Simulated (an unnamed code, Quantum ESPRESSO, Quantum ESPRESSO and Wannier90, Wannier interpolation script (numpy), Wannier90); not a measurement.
# Spin Hall response of HfTc

Aim: the intrinsic spin Hall conductivity of HfTc and its change with filling.

Program: Quantum ESPRESSO and Wannier90. Level of theory: PBE, plane waves, spinors with spin–orbit coupling; Wannier interpolation. Results are calculated unless marked as measured.

## 1. Set-up

Symmetry: Pm-3m, No. 221, cubic system. The conventional cell has a = 3.270 Å, b = 3.270 Å, c = 3.270 Å, α = 90.00°, β = 90.00°, γ = 90.00°. Nearest to Hf lie 8 Tc at 2.83 Å. Nearest to Tc lie 8 Hf at 2.83 Å. Farther neighbours are not listed.

As a file:

```cif
data_structure
_symmetry_space_group_name_H-M 'Pm-3m'
_symmetry_Int_Tables_number 221
_cell_length_a 3.2700
_cell_length_b 3.2700
_cell_length_c 3.2700
_cell_angle_alpha 90.000
_cell_angle_beta 90.000
_cell_angle_gamma 90.000
_cell_volume 34.97
loop_
_atom_site_label
_atom_site_type_symbol
_atom_site_symmetry_multiplicity
_atom_site_Wyckoff_symbol
_atom_site_fract_x
_atom_site_fract_y
_atom_site_fract_z
_atom_site_occupancy
Hf1 Hf 1 a 0.00000 0.00000 0.00000 1
Tc1 Tc 1 b 0.50000 0.50000 0.50000 1
```

The cell is taken from the Crystallography Open Database. 

## 2. The state with spin–orbit coupling

A spin Hall current needs spin–orbit coupling here, so the states are spinors from the start. The run fixes the density and the energy scale for the windows of the Wannier step.

Input file scf.in:

```
&control
  calculation = 'scf', prefix = 'w', outdir = './tmp', pseudo_dir = './pseudo'
/
&system
  ibrav = 0, nat = 2, ntyp = 2
  ecutwfc = 71
  occupations = 'smearing', smearing = 'mp', degauss = 0.009996
  nbnd = 55
  noncolin = .true., lspinorb = .true.
/
&electrons
  conv_thr = 1e-09, mixing_beta = 0.4, mixing_mode = 'TF', electron_maxstep = 100
/
CELL_PARAMETERS angstrom
 3.27000000 0.00000000 0.00000000
 0.00000000 3.27000000 0.00000000
 0.00000000 0.00000000 3.27000000
ATOMIC_SPECIES
 Hf 1.0 Hf.upf
 Tc 1.0 Tc.upf
ATOMIC_POSITIONS crystal
 Hf 0.00000000 0.00000000 0.00000000
 Tc 0.50000000 0.50000000 0.50000000
K_POINTS automatic
 7 7 7 0 0 0
```

Launch:

```
$ OMP_NUM_THREADS=1 mpirun -n 2 pw.x -nk 2 -in scf.in > scf.out
```

The program printed:

```text
[excerpt: banner, timings and solver notes left out]
Program PWSCF v.7.5 starts
     bravais-lattice index     =            0
     lattice parameter (alat)  =       6.1794  a.u.
     unit-cell volume          =     235.9608 (a.u.)^3
     number of atoms/cell      =            2
     number of atomic types    =            2
     number of electrons       =        27.00
     number of Kohn-Sham states=           55
     kinetic-energy cutoff     =      71.0000  Ry
     charge density cutoff     =     284.0000  Ry
     scf convergence threshold =      1.0E-09
     mixing beta               =       0.4000
     number of iterations used =            8  TF        mixing
     Exchange-correlation= PBE
                           (   1   4   3   4   0   0   0)
     Non magnetic calculation with spin-orbit
     celldm(1)=   6.179404  celldm(2)=   0.000000  celldm(3)=   0.000000
     celldm(4)=   0.000000  celldm(5)=   0.000000  celldm(6)=   0.000000
     crystal axes: (cart. coord. in units of alat)
               a(1) = (   1.000000   0.000000   0.000000 )
               a(2) = (   0.000000   1.000000   0.000000 )
               a(3) = (   0.000000   0.000000   1.000000 )
     reciprocal axes: (cart. coord. in units 2 pi/alat)
               b(1) = (  1.000000  0.000000  0.000000 )
               b(2) = (  0.000000  1.000000  0.000000 )
               b(3) = (  0.000000  0.000000  1.000000 )
     PseudoPot. # 1 for Hf read from file:
     ./pseudo/Hf.upf
     Pseudo is Norm-conserving + core correction, Zval = 12.0
     Generated using ONCVPSP code by D. R. Hamann
     PseudoPot. # 2 for Tc read from file:
     ./pseudo/Tc.upf
     Pseudo is Norm-conserving + core correction, Zval = 15.0
     Generated using ONCVPSP code by D. R. Hamann
     atomic species   valence    mass     pseudopotential
     Hf               12.00     1.00000     Hf( 1.00)
     Tc               15.00     1.00000     Tc( 1.00)
     48 Sym. Ops., with inversion, found
   Cartesian axes
     site n.     atom                  positions (alat units)
         1        Hf     tau(   1) = (   0.0000000   0.0000000   0.0000000  )
         2        Tc     tau(   2) = (   0.5000000   0.5000000   0.5000000  )
     number of k points=    20  Methfessel-Paxton smearing, width (Ry)=  0.0100
                       cart. coord. in units 2pi/alat
        k(    1) = (   0.0000000   0.0000000   0.0000000), wk =   0.0029155
        k(    2) = (   0.0000000   0.0000000   0.1428571), wk =   0.0174927
[... cut ...]
   -19.0098 -19.0098 -17.0669 -17.0669  -9.5153  -9.5153  -9.4194  -9.4194
    15.1735  15.1735  15.6973  15.6973  16.2976  16.2976  16.4908  16.4908
    16.8367  16.8367  17.6098  17.6098  20.4545  20.4545  20.7835  20.7835
    22.2781  22.2781  23.8884  23.8884  25.2457  25.2457  27.5598  27.5598
    29.1073  29.1073  30.3889  30.3889  31.7014  31.7014  32.8093  32.8093
    33.7668  33.7668  35.4379  35.4379  38.3789  38.3789  39.3369
          k = 0.2857 0.4286 0.4286 (  2385 PWs)   bands (ev):
   -47.7955 -47.7955 -42.6779 -42.6779 -21.9355 -21.9355 -19.0721 -19.0721
   -19.0175 -19.0175 -17.0895 -17.0895  -9.5520  -9.5520  -9.4608  -9.4608
    15.2653  15.2653  15.7074  15.7074  16.1332  16.1332  16.3260  16.3260
    17.7623  17.7623  17.9693  17.9693  20.1858  20.1858  20.4330  20.4330
    23.1686  23.1686  24.4786  24.4786  26.3158  26.3158  27.8304  27.8304
    28.3655  28.3655  28.6453  28.6453  31.4549  31.4549  32.2970  32.2970
    33.1028  33.1028  33.9259  33.9259  40.0137  40.0137  40.6838
          k = 0.4286 0.4286 0.4286 (  2368 PWs)   bands (ev):
   -47.7929 -47.7929 -42.6731 -42.6731 -21.9423 -21.9423 -19.0502 -19.0502
   -19.0419 -19.0419 -17.1288 -17.1288  -9.5569  -9.5569  -9.5527  -9.5527
    15.7762  15.7762  16.1636  16.1636  16.3869  16.3869  17.1801  17.1801
    17.2359  17.2359  17.2900  17.2900  20.0755  20.0755  20.0878  20.0878
    24.5365  24.5365  24.6058  24.6058  26.6399  26.6399  27.1020  27.1020
    28.5826  28.5826  29.3343  29.3343  29.5100  29.5100  32.3583  32.3583
    32.3966  32.3966  33.0756  33.0756  40.9440  40.9440  41.7524
     the Fermi energy is    17.9881 ev
!    total energy              =    -282.82281857 Ry
     estimated scf accuracy    <          8.4E-10 Ry
     smearing contrib. (-TS)   =      -0.00000328 Ry
     internal energy E=F+TS    =    -282.82281529 Ry
     The total energy is F=E-TS. E is the sum of the following terms:
     one-electron contribution =     -50.28162011 Ry
     hartree contribution      =      39.48209282 Ry
     xc contribution           =     -55.87628956 Ry
     ewald contribution        =    -216.14699844 Ry
     convergence has been achieved in   9 iterations
     XML data file, charge density, pseudopotentials, collected wavefunctions
     Called by init_run:
     Called by electrons:
     Called by c_bands:
     Called by *egterg:
     Called by h_psi:
                                        0.00s GPU  (     393 calls)
     General routines
     Parallel routines
=------------------------------------------------------------------------------=
   JOB DONE.
=------------------------------------------------------------------------------=
=------------------------------------------------------------------------------=
   JOB DONE.
=------------------------------------------------------------------------------=
```

The job ended after 46 s (2 MPI ranks of Arm Neoverse V1, shared host; 93 s of CPU time).

Numbers from this step:

```yaml
fermi_energy: 17.99 eV
```

The run, held to time reversal, converged; its Fermi energy lies at 17.99 eV on this program's zero.

## 3. Reference path

A path that lies mostly off the mesh serves as the test of the interpolation.

Input file bands.in:

```
&control
  calculation = 'bands', prefix = 'w', outdir = './tmp', pseudo_dir = './pseudo', verbosity = 'low'
/
&system
  ibrav = 0, nat = 2, ntyp = 2
  ecutwfc = 71
  occupations = 'smearing', smearing = 'mp', degauss = 0.009996
  nbnd = 55
  noncolin = .true., lspinorb = .true.
/
&electrons
  conv_thr = 1e-09, mixing_beta = 0.4, mixing_mode = 'TF', electron_maxstep = 100, diago_full_acc = .true.
/
CELL_PARAMETERS angstrom
 3.27000000 0.00000000 0.00000000
 0.00000000 3.27000000 0.00000000
 0.00000000 0.00000000 3.27000000
ATOMIC_SPECIES
 Hf 1.0 Hf.upf
 Tc 1.0 Tc.upf
ATOMIC_POSITIONS crystal
 Hf 0.00000000 0.00000000 0.00000000
 Tc 0.50000000 0.50000000 0.50000000
K_POINTS crystal_b
6
 0.00000000 0.00000000 0.00000000 10
 0.00000000 0.50000000 0.00000000 10
 0.50000000 0.50000000 0.00000000 10
 0.00000000 0.00000000 0.00000000 10
 0.50000000 0.50000000 0.50000000 10
 0.00000000 0.50000000 0.00000000 10
```

Launch:

```
$ OMP_NUM_THREADS=1 mpirun -n 2 pw.x -nk 2 -in bands.in > bands.out
```

The program printed:

```text
[excerpt: banner, timings and solver notes left out]
[banner, memory and clock lines left out]
     bravais-lattice index     =            0
     lattice parameter (alat)  =       6.1794  a.u.
     unit-cell volume          =     235.9608 (a.u.)^3
     number of atoms/cell      =            2
     number of atomic types    =            2
     number of electrons       =        27.00
     number of Kohn-Sham states=           55
     kinetic-energy cutoff     =      71.0000  Ry
     charge density cutoff     =     284.0000  Ry
     Exchange-correlation= PBE
[...]
-47.8071 -47.8071 -42.7000 -42.7000 -21.8925 -21.8925 -19.0199 -19.0199
   -18.9302 -18.9302 -17.0459 -17.0459  -9.5121  -9.5121  -9.2043  -9.2043
    14.7869  14.7869  15.1429  15.1429  16.1006  16.1006  17.5917  17.5917
    17.8302  17.8302  18.0417  18.0417  18.7525  18.7525  20.2837  20.2837
    20.5522  20.5522  20.7992  20.7992  22.9949  22.9949  24.9470  24.9470
    32.9994  32.9994  33.4262  33.4262  34.6048  34.6048  35.3410  35.3410
    36.1089  36.1089  37.8793  37.8793  38.4487  38.4487  40.1152
     XML data file, pseudopotentials, collected wavefunctions
                                        0.00s GPU  (    1024 calls)
                                        0.00s GPU  (    1024 calls)
```

It took 95 s on 2 MPI ranks.

## 4. States on the Wannier mesh

This interface needs every point of a uniform mesh, without symmetry, and many empty states for the outer window.

Input file nscf.in:

```
&control
  calculation = 'nscf', prefix = 'w', outdir = './tmp', pseudo_dir = './pseudo', verbosity = 'low'
/
&system
  ibrav = 0, nat = 2, ntyp = 2
  ecutwfc = 71
  occupations = 'smearing', smearing = 'mp', degauss = 0.009996
  nbnd = 90
  noncolin = .true., lspinorb = .true.
  nosym = .true., noinv = .true.
/
&electrons
  conv_thr = 1e-09, mixing_beta = 0.4, mixing_mode = 'TF', electron_maxstep = 100, diago_full_acc = .true.
/
CELL_PARAMETERS angstrom
 3.27000000 0.00000000 0.00000000
 0.00000000 3.27000000 0.00000000
 0.00000000 0.00000000 3.27000000
ATOMIC_SPECIES
 Hf 1.0 Hf.upf
 Tc 1.0 Tc.upf
ATOMIC_POSITIONS crystal
 Hf 0.00000000 0.00000000 0.00000000
 Tc 0.50000000 0.50000000 0.50000000
K_POINTS crystal
64
 0.0000000000 0.0000000000 0.0000000000 0.01562500
 0.0000000000 0.0000000000 0.2500000000 0.01562500
 0.0000000000 0.0000000000 0.5000000000 0.01562500
 ... (the rest of the uniform mesh)
```

Launch:

```
$ OMP_NUM_THREADS=1 mpirun -n 2 pw.x -nk 2 -in nscf.in > nscf.out
```

The program printed:

```text
[excerpt: banner, timings and solver notes left out]
[banner, memory and clock lines left out]
     bravais-lattice index     =            0
     lattice parameter (alat)  =       6.1794  a.u.
     unit-cell volume          =     235.9608 (a.u.)^3
     number of atoms/cell      =            2
     number of atomic types    =            2
     number of electrons       =        27.00
     number of Kohn-Sham states=           90
     kinetic-energy cutoff     =      71.0000  Ry
     charge density cutoff     =     284.0000  Ry
[...]
39.2859  39.2859  44.8039  44.8039  44.9795  44.9795  45.0121  45.0121
    47.2403  47.2403  47.7591  47.7591  47.9133  47.9133  48.4768  48.4768
    51.4700  51.4700  51.5151  51.5151  55.5325  55.5325  55.8501  55.8501
    55.9479  55.9479  58.6211  58.6211  58.8648  58.8648  59.9985  59.9985
    60.3755  60.3755
     the Fermi energy is    18.0543 ev
     (compare with:    17.9881 eV, computed in scf)
     XML data file, pseudopotentials, collected wavefunctions
                                        0.00s GPU  (    1535 calls)
                                        0.00s GPU  (    1535 calls)
```

Elapsed: 4.2 min, on 2 MPI ranks.

## 5. The interface to Wannier90

Overlaps between neighbouring points give spreads and the position operator; the spin matrices serve the spin current.

Input file pw2wan.in:

```
&inputpp
  outdir = './tmp', prefix = 'w', seedname = 'w'
  write_mmn = .true., write_amn = .true., write_spn = .true., spn_formatted = .true.
/
```

Launch:

```
$ OMP_NUM_THREADS=1 mpirun -n 2 pw2wannier90.x -in pw2wan.in > pw2wannier90.out
```

The program printed:

```text
[excerpt: banner, timings and solver notes left out]
[banner, memory and clock lines left out]
     Reading nscf_save data
     ./tmp/w.save/
     IMPORTANT: XC functional enforced from input :
     Exchange-correlation= PBE
                           (   1   4   3   4   0   0   0)
     Any further DFT definition will be discarded
     Please, verify this is what you really want
     Reading collected, re-writing distributed wavefunctions
      Spin CASE ( non-collinear )
  Wannier mode is: standalone
  -----------------
  *** Reading nnkp
  -----------------
[...]
0.000000    0.000000    0.000000  1  1  1    1.000000
[... cut ...]
  *** Compute  A projections
  Number of local k points =       64
  AMN calculated
  ---------------
  *** Compute  M
  ---------------
  Number of local k points =       64
  MMN calculated
  ------------------
  *** Compute  Spin
  ------------------
  Number of local k points =       64
  SPIN calculated
  *** Orbital terms are not computed
  *** SHC terms are not computed
  ----------------
  *** Write bands
  ----------------
  *** Plot info is not printed
  *** Parity info is not printed
  ------------
  *** Stop pp
  ------------
     Internal routines:
     Internal routines:
```

Wall time 43 s (2 MPI ranks); 87 s of CPU time.

## 6. Wannier90

The subspace is chosen for smoothness across the zone with the frozen states kept; with no localisation steps the functions are the projections of the trial orbitals on that subspace.

Input file w.win:

```
num_wann = 36
num_bands = 74
exclude_bands = 1-16
dis_win_max = 59.36
dis_froz_max = 20.99
dis_num_iter = 100
dis_conv_tol = 1e-7
dis_mix_ratio = 0.8
num_iter = 0
conv_tol = 1e-6
conv_window = 4
num_print_cycles = 50
guiding_centres = true
spinors = true
spn_formatted = true
write_u_matrices = true
begin projections
f=0.000000,0.000000,0.000000:s;p;d
f=0.500000,0.500000,0.500000:s;p;d
end projections
begin unit_cell_cart
ang
 3.27000000 0.00000000 0.00000000
 0.00000000 3.27000000 0.00000000
 0.00000000 0.00000000 3.27000000
end unit_cell_cart
begin atoms_frac
Hf 0.00000000 0.00000000 0.00000000
Tc 0.50000000 0.50000000 0.50000000
end atoms_frac
mp_grid = 4 4 4
begin kpoints
 0.0000000000 0.0000000000 0.0000000000
 0.0000000000 0.0000000000 0.2500000000
 0.0000000000 0.0000000000 0.5000000000
 ... (the rest of the uniform mesh)
end kpoints
```

Launch:

```
$ OMP_NUM_THREADS=1 mpirun -n 2 wannier90.x w > wannier90.out
```

The program printed:

```text
[excerpt: banners, tables of k-points and intermediate centres left out]
                                    SYSTEM
                                    ------
                              Lattice Vectors (Ang)
                    a_1     3.270000   0.000000   0.000000
                    a_2     0.000000   3.270000   0.000000
                    a_3     0.000000   0.000000   3.270000
                   Unit Cell Volume:      34.96578  (Ang^3)
                        Reciprocal-Space Vectors (Ang^-1)
                    b_1     1.921463   0.000000   0.000000
                    b_2     0.000000   1.921463   0.000000
                    b_3     0.000000   0.000000   1.921463
 *----------------------------------------------------------------------------*
 |   Site       Fractional Coordinate          Cartesian Coordinate (Ang)     |
 +----------------------------------------------------------------------------+
 | hf   1   0.00000   0.00000   0.00000   |    0.00000   0.00000   0.00000    |
 | tc   1   0.50000   0.50000   0.50000   |    1.63500   1.63500   1.63500    |
 *----------------------------------------------------------------------------*
                                ------------
                                K-POINT GRID
[... cut ...]
  WF centre and spread   18  (  0.000000,  0.000000,  0.000000 )     1.07735981
  WF centre and spread   19  (  1.635000,  1.635000,  1.635000 )     2.13004042
  WF centre and spread   20  (  1.635000,  1.635000,  1.635000 )     2.13004042
  WF centre and spread   21  (  1.635000,  1.635000,  1.635000 )     2.11156017
  WF centre and spread   22  (  1.635000,  1.635000,  1.635000 )     2.11156017
  WF centre and spread   23  (  1.635000,  1.635000,  1.635000 )     2.11156170
  WF centre and spread   24  (  1.635000,  1.635000,  1.635000 )     2.11156169
  WF centre and spread   25  (  1.635000,  1.635000,  1.635000 )     2.11156169
  WF centre and spread   26  (  1.635000,  1.635000,  1.635000 )     2.11156169
  WF centre and spread   27  (  1.635000,  1.635000,  1.635000 )     0.97330633
  WF centre and spread   28  (  1.635000,  1.635000,  1.635000 )     0.97330633
  WF centre and spread   29  (  1.635000,  1.635000,  1.635000 )     0.92241988
  WF centre and spread   30  (  1.635000,  1.635000,  1.635000 )     0.92241988
  WF centre and spread   31  (  1.635000,  1.635000,  1.635000 )     0.92241988
  WF centre and spread   32  (  1.635000,  1.635000,  1.635000 )     0.92241988
  WF centre and spread   33  (  1.635000,  1.635000,  1.635000 )     0.97330638
  WF centre and spread   34  (  1.635000,  1.635000,  1.635000 )     0.97330638
  WF centre and spread   35  (  1.635000,  1.635000,  1.635000 )     0.92241991
  WF centre and spread   36  (  1.635000,  1.635000,  1.635000 )     0.92241991
  Sum of centres and spreads ( 29.430000, 29.430000, 29.430000 )    56.96147656
         Spreads (Ang^2)       Omega I      =    33.661282276
        ================       Omega D      =     0.001161554
                               Omega OD     =    23.299032734
    Final Spread (Ang^2)       Omega Total  =    56.961476563
 Writing checkpoint file w.chk... done
 *---------------------------------------------------------------------------*
 |                               PLOTTING                                    |
 *---------------------------------------------------------------------------*
 *===========================================================================*
 *===========================================================================*
 All done: wannier90 exiting
```

Wannier90's subspace iteration was stopped at its cap, which is common practice; the check of the interpolation is the first test of the model.

Numbers from this step:

* gauge-invariant spread: 33.66 Å²
* diagonal spread: 0.001162 Å²
* off-diagonal spread: 23.30 Å²
* total spread: 56.96 Å²

(Part 1 of 2 ends here.)

[Logs and program files are shortened in this print: banners, set-up blocks, solver, clock and traceback lines can be left out without a mark of their own.]

[Logs are printed without paths, hosts, clocks, repeated set-up lines and the standing remarks that a program may print on its own settings, such as how far it seeks lower states.]

[Hosts, paths, dates, database ids (printed as entryN), source tags and the programs' standing remarks are cut or masked in the printed files.]

[Where a cell is said to come from a database of computed structures, the database is the Materials Project.]

[Lattice constants of own cells that a recipe calls measured were typed without a cited source.]
